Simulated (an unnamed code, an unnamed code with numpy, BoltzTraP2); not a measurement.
# Strain and the band edges of BeS

Wanted: volume and shear deformation potentials of BeS, with elastic constants from the same runs. The cell was relaxed beforehand at this level; its volume lies 3.3 % under that of the starting entry.

Main program and level: unnamed code; DFT LDA, scalar-relativistic, plane waves, PAW.

This is a report of a sequence of runs, with most program output left out.

The database entry behind the starting cell differs from later determinations by our own check (0.1 to 0.3 % short, probably kX units), so it need not match the best structure at ambient conditions.

### 1. The starting structure

The structure is cubic, space group F-43m (No. 216). The conventional cell has a = 4.796 Å, b = 4.796 Å, c = 4.796 Å, α = 90.00°, β = 90.00°, γ = 90.00°. Nearest to Be lie 4 S at 2.08 Å. S has 4 Be at 2.08 Å nearest. Farther neighbours and most contacts between anions are not listed.

### 2. Tighter thresholds

The runs that follow take small differences, which need a base closer to rest than an ordinary relaxation gives.

Input file input.yaml:

```yaml
crystal:
  lattice:
    - [0.0, 2.3982014412, 2.3982014412]
    - [2.3982014412, 0.0, 2.3982014412]
    - [2.3982014412, 2.3982014412, 0.0]
  atoms:
    - { symbol: Be, position: [0.0, 0.0, 0.0] }
    - { symbol: S, position: [0.75, 0.75, 0.75] }
kpoints:
  mp_grid: { grid: [8, 8, 8] }
hamiltonian:
  xc: lda
scf:
  occupations: { method: fixed }
output:
  forces: true
  stress: true
  eigenvalues: true
relax:
  adjacent_minimum: "off"
  f_tol: 0.001
  max_steps: 60
  cell: { stress_tol: 0.01 }
```

The run is started by

```
> dft run input.yaml --threads 2 --pin off --max-ram 5120MiB --backend cpu --events-out ev --progress --plain --runs-dir out
```

It took 1 s on 2 threads of Arm Neoverse V2, shared host; peak memory 0.26 GiB; 1.8 s of CPU time.

Little changed from the start: no atom moved by 0.005 Å and no cell edge by 0.1 %.

This step gave:

```
free energy                         : -960.0189 eV
pressure                            : -0.003343 GPa
energy per atom                     : -480.0094 eV
volume per atom                     : 13.79 Å³
VBM k                               : 0, 0, 0
CBM k                               : 0, -0.5, -0.5
gap on the ground-state mesh        : 2.825 eV
direct gap on the ground-state mesh : 5.501 eV
```

### 3. Curvature at the band edges

Central differences along 13 directions give the curvature at each extremum. Two step lengths are used, which the caption names.

input.yaml, the sections that differ from step 2:

```yaml
scf:
  occupations: { method: gaussian, width: 0.01 }
  n_extra_bands: 8
output:
  eigenvalues: true
  eigenstates:
    kpoints:
      - [0.0, -0.5, -0.5]
      - [0.0, -0.496946515, -0.496946515]
      - [0.003053485, -0.5, -0.496946515]
      - [0.003053485, -0.496946515, -0.5]
      - [0.00215914, -0.49784086, -0.49568172]
      - [-0.00215914, -0.49784086, -0.5]
      - [0.00215914, -0.49568172, -0.49784086]
      - [-0.00215914, -0.5, -0.49784086]
      [... 98 more points cut here ...]
checkpoint:
  read: start.run
  write: ck
  compress: false
  write_wavefunctions: false
  write_every: 100000
# crystal, kpoints, hamiltonian: as in step 2
# relax: removed
```

The job ended after 1.4 s (2 threads; peak memory 0.24 GiB).

This step gave:

```yaml
gap: 2.825 eV
least_direct_gap_at_the_extrema: 5.500 eV
```

Principal masses from central differences at 0.008 and 0.03 1/Å; none where several bands meet, where no mass tensor could be fitted or where the gap at the point is too small for a parabola. Band extrema:

```
      band  point  k1    k2    k3  valleys in the zone  degeneracy  E - E_VBM (eV)  direct gap there (eV)  m1 (m_e)  m2 (m_e)  m3 (m_e)  DOS mass of one valley (m_e)  conductivity mass (m_e)  non-parabolicity (1/eV)
conduction      X   0  -0.5  -0.5                    3           1           2.825                  5.615     0.276     0.276     0.798                         0.393                    0.353                        -
   valence      Γ   0     0     0                    1           3               0                    5.5         -         -         -                             -                        -                        -
```

The refined gap is 2.825 eV, within a few meV of the value on the ground-state mesh. The valence top is threefold here, which spin–orbit coupling would split.

### 4. Strained cell: uniform, +0.5 %

Uniform scaling of the cell gives the volume potentials and the stiffness against it.

The cell differs from the one that the last finished run ended in (a 3.392 → 3.409 Å, b 3.392 → 3.409 Å, c 3.392 → 3.409 Å).

Input file input.yaml:

```yaml
crystal:
  lattice:
    - [0.0, 2.4101924484, 2.4101924484]
    - [2.4101924484, 0.0, 2.4101924484]
    - [2.4101924484, 2.4101924484, 0.0]
  atoms:
    - { symbol: Be, position: [0.0, 0.0, 0.0] }
    - { symbol: S, position: [0.75, 0.75, 0.75] }
kpoints:
  mp_grid: { grid: [6, 6, 6] }
hamiltonian:
  xc: lda
scf:
  occupations: { method: gaussian, width: 0.01 }
  n_extra_bands: 8
output:
  forces: true
  stress: true
  eigenvalues: true
  eigenstates:
    kpoints: [[0.0, 0.5, 0.5], [0.5, 0.0, 0.5], [0.5, 0.5, 0.0], [0.0, 0.0, 0.0]]
  write_potential: true
  volumetric_format: npy
```

It took 0.98 s on 2 threads; peak memory 0.27 GiB; 1.3 s of CPU time.

A gap read on the k-mesh alone can miss the band edges.

From the run's Fermi level; bands 1 to 4 are filled. Levels at the listed points:

```csv
k1,k2,k3,band 2 (eV),band 3 (eV),band 4 (eV),band 5 (eV),band 6 (eV),band 7 (eV)
0,0.5,0.5,-6.562,-4.166,-4.166,1.428,3.335,11.25
0.5,0,0.5,-6.562,-4.166,-4.166,1.428,3.335,11.25
0.5,0.5,0,-6.562,-4.166,-4.166,1.428,3.335,11.25
0,0,0,-1.428,-1.428,-1.428,4.079,4.079,4.079
```

The pressure is -1.45 GPa.

### 5. Strained cell: uniform, -0.5 %

The opposite sign, so that central differences cancel the even orders.

The cell differs from the one that the last finished run ended in (a 3.409 → 3.375 Å, b 3.409 → 3.375 Å, c 3.409 → 3.375 Å).

Edit input.yaml of step 4 so:

```diff
@@ -2,5 +2,5 @@
   lattice:
-    - [0.0, 2.4101924484, 2.4101924484]
-    - [2.4101924484, 0.0, 2.4101924484]
-    - [2.4101924484, 2.4101924484, 0.0]
+    - [0.0, 2.386210434, 2.386210434]
+    - [2.386210434, 0.0, 2.386210434]
+    - [2.386210434, 2.386210434, 0.0]
   atoms:
```

Run time: 0.5 s. Hardware: 2 threads; peak memory 0.27 GiB.

From the run's Fermi level; bands 1 to 4 are filled. Levels at the listed points:

```
 k1   k2   k3  band 2 (eV)  band 3 (eV)  band 4 (eV)  band 5 (eV)  band 6 (eV)  band 7 (eV)
  0  0.5  0.5       -6.685       -4.239       -4.239        1.394         3.34        11.52
0.5    0  0.5       -6.685       -4.239       -4.239        1.394         3.34        11.52
0.5  0.5    0       -6.685       -4.239       -4.239        1.394         3.34        11.52
  0    0    0       -1.394       -1.394       -1.394        4.096        4.096        4.096
```

The pressure is 1.62 GPa.

The run ends at a pressure of 1.62 GPa.

### 6. Strained cell: along z, +0.5 %

A stretch along z lowers the symmetry: it can split degenerate edges and shift valleys on the z axis against those on x and y.

The cell differs from the one that the last finished run ended in (a 3.375 → 3.400 Å, b 3.375 → 3.400 Å, c 3.375 → 3.392 Å).

Edit input.yaml of step 5 so:

```diff
@@ -2,5 +2,5 @@
   lattice:
-    - [0.0, 2.386210434, 2.386210434]
-    - [2.386210434, 0.0, 2.386210434]
-    - [2.386210434, 2.386210434, 0.0]
+    - [0.0, 2.3982014412, 2.4101924484]
+    - [2.3982014412, 0.0, 2.4101924484]
+    - [2.3982014412, 2.3982014412, 0.0]
   atoms:
```

Elapsed: 0.73 s, on 2 threads; peak memory 0.27 GiB.

From the run's Fermi level; bands 1 to 4 are filled. Levels at the listed points:

```csv
k1,k2,k3,band 2 (eV),band 3 (eV),band 4 (eV),band 5 (eV),band 6 (eV),band 7 (eV)
0,0.5,0.5,-6.589,-4.206,-4.197,1.406,3.323,11.33
0.5,0,0.5,-6.589,-4.206,-4.197,1.406,3.323,11.33
0.5,0.5,0,-6.624,-4.16,-4.16,1.446,3.37,11.35
0,0,0,-1.433,-1.406,-1.406,4.085,4.085,4.092
```

At this level the gap is 2.81 eV on the k-mesh of the self-consistent run, which can miss the band edges.

### 7. Strained cell: along z, -0.5 %

The same strain reversed: the difference of the two runs gives the linear term.

The cell differs from the one that the last finished run ended in (a 3.400 → 3.383 Å, b 3.400 → 3.383 Å, γ 59.8 → 60.2°).

Edit input.yaml of step 6 so:

```diff
@@ -2,4 +2,4 @@
   lattice:
-    - [0.0, 2.3982014412, 2.4101924484]
-    - [2.3982014412, 0.0, 2.4101924484]
+    - [0.0, 2.3982014412, 2.386210434]
+    - [2.3982014412, 0.0, 2.386210434]
     - [2.3982014412, 2.3982014412, 0.0]
```

The job ended after 0.72 s (2 threads; peak memory 0.27 GiB).

From the run's Fermi level; bands 1 to 4 are filled. Levels at the listed points:

| k1 | k2 | k3 | band 2 (eV) | band 3 (eV) | band 4 (eV) | band 5 (eV) | band 6 (eV) | band 7 (eV) |
| --- | --- | --- | --- | --- | --- | --- | --- | --- |
| 0 | 0.5 | 0.5 | -6.651 | -4.2 | -4.192 | 1.424 | 3.358 | 11.42 |
| 0.5 | 0 | 0.5 | -6.651 | -4.2 | -4.192 | 1.424 | 3.358 | 11.42 |
| 0.5 | 0.5 | 0 | -6.615 | -4.238 | -4.238 | 1.383 | 3.312 | 11.44 |
| 0 | 0 | 0 | -1.411 | -1.411 | -1.383 | 4.09 | 4.097 | 4.097 |

The run ends at a pressure of 0.56 GPa.

### 8. Strained cell: shear along [111], +0.5 %

A shear along [111] gives the trigonal potential and C44. The ions follow it, since the sublattices can shift against each other.

The cell differs from the one that the last finished run ended in (a 3.383 → 3.409 Å, b 3.383 → 3.409 Å, c 3.392 → 3.409 Å, α 59.9 → 59.3°, β 59.9 → 59.3°, γ 60.2 → 59.3°).

input.yaml, the sections that differ from step 7:

```yaml
crystal:
  lattice:
    - [0.0239820144, 2.4101924484, 2.4101924484]
    - [2.4101924484, 0.0239820144, 2.4101924484]
    - [2.4101924484, 2.4101924484, 0.0239820144]
  atoms:
    - { symbol: Be, position: [0.0, 0.0, 0.0] }
    - { symbol: S, position: [0.75, 0.75, 0.75] }
relax:
  adjacent_minimum: "off"
  f_tol: 0.002
  max_steps: 30
# kpoints, hamiltonian, scf, output: as in step 7
```

The job ended after 1.7 s (2 threads; peak memory 0.27 GiB).

From the run's Fermi level; bands 1 to 4 are filled. Levels at the listed points:

```
 k1   k2   k3  band 2 (eV)  band 3 (eV)  band 4 (eV)  band 5 (eV)  band 6 (eV)  band 7 (eV)
  0  0.5  0.5       -6.643       -4.288       -4.153        1.389        3.322        11.33
0.5    0  0.5       -6.643       -4.288       -4.153        1.389        3.322        11.33
0.5  0.5    0       -6.643       -4.288       -4.153        1.389        3.322        11.33
  0    0    0       -1.514       -1.389       -1.389        3.896        4.136        4.136
```

The relaxation ends 0.2 meV an atom lower, with a largest force component of 5.9e-4 eV/Å.

### 9. Strained cell: shear along [111], -0.5 %

The cell differs from the one that the last finished run ended in (a 3.409 → 3.375 Å, b 3.409 → 3.375 Å, c 3.409 → 3.375 Å, α 59.3 → 60.7°, β 59.3 → 60.7°, γ 59.3 → 60.7°).

Edit input.yaml of step 8 so:

```diff
@@ -2,5 +2,5 @@
   lattice:
-    - [0.0239820144, 2.4101924484, 2.4101924484]
-    - [2.4101924484, 0.0239820144, 2.4101924484]
-    - [2.4101924484, 2.4101924484, 0.0239820144]
+    - [-0.0239820144, 2.386210434, 2.386210434]
+    - [2.386210434, -0.0239820144, 2.386210434]
+    - [2.386210434, 2.386210434, -0.0239820144]
   atoms:
```

The job ended after 1.6 s (2 threads; peak memory 0.27 GiB; 3 s of CPU time).

From the run's Fermi level; bands 1 to 4 are filled. Levels at the listed points:

```
 k1   k2   k3  band 2 (eV)  band 3 (eV)  band 4 (eV)  band 5 (eV)  band 6 (eV)  band 7 (eV)
  0  0.5  0.5       -6.662       -4.309       -4.171        1.369        3.303        11.31
0.5    0  0.5       -6.662       -4.309       -4.171        1.369        3.303        11.31
0.5  0.5    0       -6.662       -4.309       -4.171        1.369        3.303        11.31
  0    0    0        -1.49        -1.49       -1.369        3.984        3.984        4.116
```

The relaxation ends 0.2 meV an atom lower, with a largest force component of 4.6e-4 eV/Å.

### 10. Deformation potentials

Levels of different cells share no zero. Differences between bands need none; single edges are taken against the potential at the nuclei.

This step: DFT LDA, scalar-relativistic, plane waves, PAW (unnamed code with numpy post-processing).

Numbers from this step:

| Quantity | Value |
| --- | --- |
| bulk modulus | 102.4 GPa |
| conduction volume potential | 3.033 eV, from the electrostatic potential at the nuclei |
| valence volume potential | 0.751 eV, from the electrostatic potential at the nuclei |
| C11 | 168.9 GPa |
| C12 | 69.1 GPa |
| C44 | 87.2 GPa |
| shear deformation potential b | -1.845 eV (Bir-Pikus, valence band at Γ) |
| shear deformation potential d | -4.735 eV (Bir-Pikus, valence band at Γ) |
| Ξu of the X valleys | 8.153 eV, Herring-Vogt Xi_u of that conduction valley |
| volume deformation potential of the gap | 2.282 eV, dE_gap/dlnV |
| pressure coefficient of the gap | -22.3 meV/GPa |

Central differences at +-0.005; hydro per unit volume strain; trig: xy = yz = xz; mean over a degenerate set; potential at the nuclei: smooth potential under a Gaussian of 0.2 Å, mean over atoms; neither reference gives absolute potentials. Deformation, by row:

```
strain        band  point  kx (Å⁻¹)  ky (Å⁻¹)  kz (Å⁻¹)  dE/d(strain), from the electrostatic potential at the nuclei (eV)  the same from the deepest semicore band (eV)  lowest branch less the mean (eV)  highest branch less the mean (eV)
 hydro  conduction      X     -1.31         0         0                                                              3.033                                             -                                 -                                  -
 hydro     valence      Γ         0         0         0                                                              0.751                                             -                                 0                                  0
    zz  conduction      X     -1.31         0         0                                                              0.314                                             -                                 -                                  -
    zz  conduction      X         0         0     -1.31                                                              8.467                                             -                                 -                                  -
    zz     valence      Γ         0         0         0                                                              0.749                                             -                            -3.691                              1.845
  trig  conduction      X     -1.31         0         0                                                               0.01                                             -                                 -                                  -
  trig     valence      Γ         0         0         0                                                              0.001                                             -                             -16.4                              8.201
```

One per cent more volume, by uniform scaling, moves the gap of 2.82 eV by +23 meV.

### 11. What came out

| Quantity | Value |
| --- | --- |
| bulk modulus | 102.4 GPa |
| conduction volume potential | 3.033 eV, from the electrostatic potential at the nuclei |
| valence volume potential | 0.751 eV, from the electrostatic potential at the nuclei |
| C11 | 168.9 GPa |
| C12 | 69.1 GPa |
| C44 | 87.2 GPa |
| shear deformation potential b | -1.845 eV (Bir-Pikus, valence band at Γ) |
| shear deformation potential d | -4.735 eV (Bir-Pikus, valence band at Γ) |
| Ξu of the X valleys | 8.153 eV, Herring-Vogt Xi_u of that conduction valley |
| volume deformation potential of the gap | 2.282 eV, dE_gap/dlnV |
| pressure coefficient of the gap | -22.3 meV/GPa |

**Reading.** The gap changes by 2.28 eV per unit of uniform volume strain, and by -22 meV per GPa of hydrostatic pressure. Uniform shrinking of the cell narrows the gap. A stretch along a cube axis splits the equivalent conduction valleys, which repopulates them and changes the conductivity mass. Differences between bands need no reference. Shifts of a single edge depend on the reference, and the one used here is not absolute. Without spin–orbit coupling the valence top is threefold; the coupling would split off one band and change the heavy-hole masses.

[Launcher and loader lines and one remark on files are left out of these logs.]

[Logs are printed without paths, hosts, clocks, repeated set-up lines and the standing remarks that a program may print on its own settings, such as how far it seeks lower states.]

[Hosts, paths, dates, database ids (printed as entryN), source tags and the programs' standing remarks are cut or masked in the printed files.]
